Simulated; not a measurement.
# SrCd2P2 (P-3m1): V_P, q = +1, part 2 of 2

Wanted: the geometry of V_P at charge +1 in SrCd2P2 (P-3m1), and the states that it brings. We take a cell of 40 host atoms with 1 P taken out.

Plane-wave PAW DFT, PBEsol and LDA; relaxation and single points of a defect supercell at fixed charge in a uniform background.

So far. Step 3 (Levels and charges at this geometry): Under PBEsol at the first k-point of a 2×2×2 shifted mesh, the highest filled state is spread over 19 of 39 atoms, and the lowest empty one, 1.02 eV above it, is spread over 11 of 39 atoms. Step 4 (Levels and charges at this geometry, LDA): Under LDA at the zone centre alone, the highest filled state is spread over 17 of 39 atoms, and the lowest empty one, 0.82 eV above it, is spread over 33 of 39 atoms.

**5. A twin run (continued)**

Step by step:

```csv
step,energy less that of the first step (eV),largest force component (eV/Å)
1,0.0000,1.0452
2,-0.9821,0.3835
3,-1.0917,0.2850
4,-1.1247,0.0432
5,-1.1276,0.0149
```

The atoms that moved most (Å, from the sites as typed, ahead of the random displacement, the mean shift of all atoms taken out):

```csv
atom,dx,dy,dz,length
P19,0.007,-0.004,-0.184,0.185
P10,0.000,0.008,-0.184,0.184
P39,-0.007,-0.004,-0.184,0.184
P24,0.000,0.001,-0.180,0.180
Cd13,0.000,0.000,0.179,0.179
Sr15,-0.098,-0.057,0.134,0.175
Sr35,0.098,-0.057,0.133,0.174
Sr25,0.000,0.113,0.133,0.174
```

The relaxed structure:

```xyz
39
Lattice="8.6185 0.0000 0.0000 -4.3092 7.4638 0.0000 0.0000 0.0000 14.3685" Properties=species:S:1:pos:R:3 pbc="T T T"
Sr   -0.0048   -0.0002    0.0429
Cd   -0.0045    2.5115    4.4923
Cd    2.1498    1.2444    2.6395
P     2.1473    1.2420    5.3958
P    -0.0039    2.5206    1.7220
Sr   -0.0041    0.0000    7.1484
Cd   -0.0045    2.4994   11.6917
Cd    2.1064    1.2188    9.9119
P     2.1267    1.2311   12.6461
P    -0.0040    2.4960    8.8144
Sr   -2.1446    3.7404    0.0150
Cd   -2.1401    6.2086    4.4907
Cd   -0.0042    4.9761    2.8001
P    -2.1310    6.2042    1.7220
Sr   -2.2569    3.6754    7.3183
Cd   -2.1497    6.2149   11.6916
Cd   -0.0043    4.9762    9.8574
P    -0.0045    4.9768   12.6081
P    -2.1520    6.2161    8.8143
Sr    4.3049   -0.0162    0.0137
Cd    4.3045    2.4882    4.4380
Cd    6.4600    1.2445    2.6395
P     6.4619    1.2435    5.3960
P     4.3049    2.4888    1.6347
Sr    4.3049    0.1135    7.3170
Cd    4.3052    2.4878   11.7863
Cd    6.5035    1.2182    9.9118
P     6.4832    1.2306   12.6460
P     4.3044    2.4878    9.0127
Sr    2.1360    3.7409    0.0140
Cd    2.1312    6.2091    4.4929
Cd    4.3046    4.9767    2.6392
P     4.3057    4.9787    5.3964
P     2.1215    6.2040    1.7245
Sr    2.2482    3.6755    7.3172
Cd    2.1412    6.2146   11.6927
Cd    4.3045    5.0268    9.9118
P     4.3053    5.0025   12.6455
P     2.1430    6.2158    8.8145
```

With the change (free moment) the relaxation ends 0.000 eV above the first, level with it.

The relaxation ends 29 meV an atom lower than the displaced start, with a largest force component of 0.015 eV/Å. No moment survives the cycle: this start ends non-magnetic.

**6. A variation**

A result that moves with a numerical setting isn't converged in it, so settings are changed against the first run's last step.

Contents of qp1.try1/input.yaml:

```yaml
crystal:
  lattice:
    - [8.61848826, 0.0, 0.0]
    - [-4.30924413, 7.46382977, 0.0]
    - [0.0, 0.0, 14.36849301]
  atoms:
    - { symbol: Sr, position: [0.00026101, 0.00074286, 0.00332464] }
    - { symbol: Cd, position: [0.16843177, 0.33710997, 0.31292897] }
[... 1 atom line left out ...]
    - { symbol: P, position: [0.33317552, 0.16727389, 0.37601607] }
[... 5 atom lines left out ...]
    - { symbol: P, position: [0.16740228, 0.33517292, 0.61392381] }
[... 1 atom line left out ...]
    - { symbol: Cd, position: [0.16838454, 0.83261293, 0.31295092] }
    - { symbol: Cd, position: [0.33358509, 0.66742965, 0.19536841] }
[... 1 atom line left out ...]
    - { symbol: Sr, position: [-0.01524475, 0.4929922, 0.5094997] }
[... 3 atom lines left out ...]
    - { symbol: P, position: [0.16742481, 0.83351451, 0.61388672] }
[... 3 atom lines left out ...]
    - { symbol: P, position: [0.83385315, 0.16721797, 0.37595163] }
[... 1 atom line left out ...]
    - { symbol: Sr, position: [0.50790836, 0.01612066, 0.50946463] }
[... 5 atom lines left out ...]
    - { symbol: Cd, position: [0.66423841, 0.83276043, 0.31283051] }
[... 3 atom lines left out ...]
    - { symbol: Sr, position: [0.50794502, 0.49307862, 0.50950783] }
[... 3 atom lines left out ...]
    - { symbol: P, position: [0.66583196, 0.83358374, 0.61395975] }
  host:
    repeats: [2, 2, 2]
    atoms:
      - { symbol: Sr, position: [0.0, 0.0, 0.0] }
      - { symbol: Cd, position: [0.33333333, 0.66666667, 0.63515045] }
      - { symbol: Cd, position: [0.66666667, 0.33333333, 0.36484955] }
      - { symbol: P, position: [0.66666667, 0.33333333, 0.74745951] }
      - { symbol: P, position: [0.33333333, 0.66666667, 0.25254049] }
total_charge: 1
basis:
  ecutwfc: "44.1 Ry"
  xc_grid: 2
hamiltonian:
  xc: pbesol
kpoints:
  mp_grid: { grid: [1, 1, 1] }
scf:
  occupations: { method: cold, width: 0.025 }
  max_iter: 100
output:
  forces: true
  eigenvalues: true
  charged_corrections:
    epsilon: [12.06, 12.06, 10.95]
    static_epsilon: [18.72, 18.72, 23.6]
    defect_position: [0.333333, 0.666667, 0.372837]
```

Run with:

```bash
> dft run input.yaml --threads 4 --pin off --max-ram 6594MiB --backend cpu --events-out ev --progress --plain --runs-dir out
```

Run time: 13 s. Hardware: 4 threads of Arm Neoverse V2, shared host; peak memory 1.6 GiB; 48 s of CPU time.

The change under test: scf.occupations.method = "cold" (was "fixed"), scf.occupations.width = 0.025 and basis.ecutwfc = "44.1 Ry" (was 420). Keys that steer the run, such as step limits, occupations and the start, can differ too, as the input shows.

The energy moves by -0.033 eV against the sound run on this structure.

From the caveats of place-levels on the PBEsol run of this state at a 2×2×2 shifted mesh, each cut to its opening words:

- charge +1: how wide its charge is, is not read beside other atoms or cores, and a band state would take no correction
- charge +1: the host's ions (past the first shell or, of a walk that freed a part, those that it held) aren't shown at rest: they stand up to 0.130 Å off their sites, 1.68 [...]
- charge +1: its sublattices stand up to 0.0492 Å off the host's, which by the two runs' forces adds about -0.07 eV to its energy against the host's, and moves the band [...]
- charge +1: its displacements don't fall off away from the defect: farther atoms stand 0.056 Å off the host's places

**7. Outcome**

```yaml
charge: +1
total_moment: none, the run has no spin polarisation
energy_gained_in_the_first_finished_relaxation_of_this_state_as_set_up: 0.96 eV, from the randomly displaced start
largest_displacement_from_the_ideal_sites_pbesol: 0.18 Å
atoms_nearest_to_the_centre_pbesol: Cd 2.56, Cd 2.61, Cd 2.62, Cd 2.62, Sr 3.25, Sr 3.25, Sr 3.26 Å
correction_by_place_levels_image_charge_and_alignment_pbesol: -0.13 eV
highest_filled_state_at_the_first_k_point_pbesol_2x2x2_shifted_mesh: spread over 19 of 39 atoms
lowest_empty_state_at_the_first_k_point_pbesol_2x2x2_shifted_mesh: 1.02 eV above it, spread over 11 of 39 atoms
highest_filled_state_at_the_first_k_point_lda_zone_centre_alone: spread over 17 of 39 atoms
lowest_empty_state_at_the_first_k_point_lda_zone_centre_alone: 0.82 eV above it, spread over 33 of 39 atoms
```

At charge +1 the cell relaxes by 0.96 eV from its start (a figure that depends in part on that start) in its first finished relaxation; after the last one (PBEsol) atoms stand up to 0.18 Å from the ideal sites; at the first k-point (PBEsol, 2×2×2 shifted mesh) the highest filled state is spread over 19 of 39 atoms and the lowest empty one lies 1.02 eV above it. place-levels (PBEsol) holds charge +1 at 0 μB, and puts (+2/+1) at 0.00 eV (with band filling) and (+1/0) at 0.85 eV (with band filling) above the valence top, with a gap of 0.69 eV. The energy fell by 0.960 eV from the randomly displaced start; against the sites as typed, P19 ends farthest off, by 0.18 Å, once the mean shift is taken out. Under PBEsol at a 2×2×2 shifted mesh the largest force component on this structure is 0.93 eV/Å, so it isn't at rest in these settings. With the change (free moment) the relaxation ends 0.000 eV above the first, level with it. Keep in mind (PBEsol results): the images are only 8.6 Å apart; PBEsol makes the gap too small and tends to spread out bound carriers; spin–orbit coupling, which can matter with heavy atoms, is left out; force components of up to 0.93 eV/Å remain in a run at the final settings.

[Logs are printed without paths, hosts, clocks, repeated set-up lines and the standing remarks that a program may print on its own settings, such as how far it seeks lower states.]

[Hosts, paths, dates, database ids (printed as entryN), source tags and the programs' standing remarks are cut or masked in the printed files.]

[A defect's name tells the site on which it was built; relaxed atoms can leave that site.]

[For some hosts the program warned that the k-mesh of the response run may be too coarse for force constants and the static dielectric constant; such warnings are not shown here.]
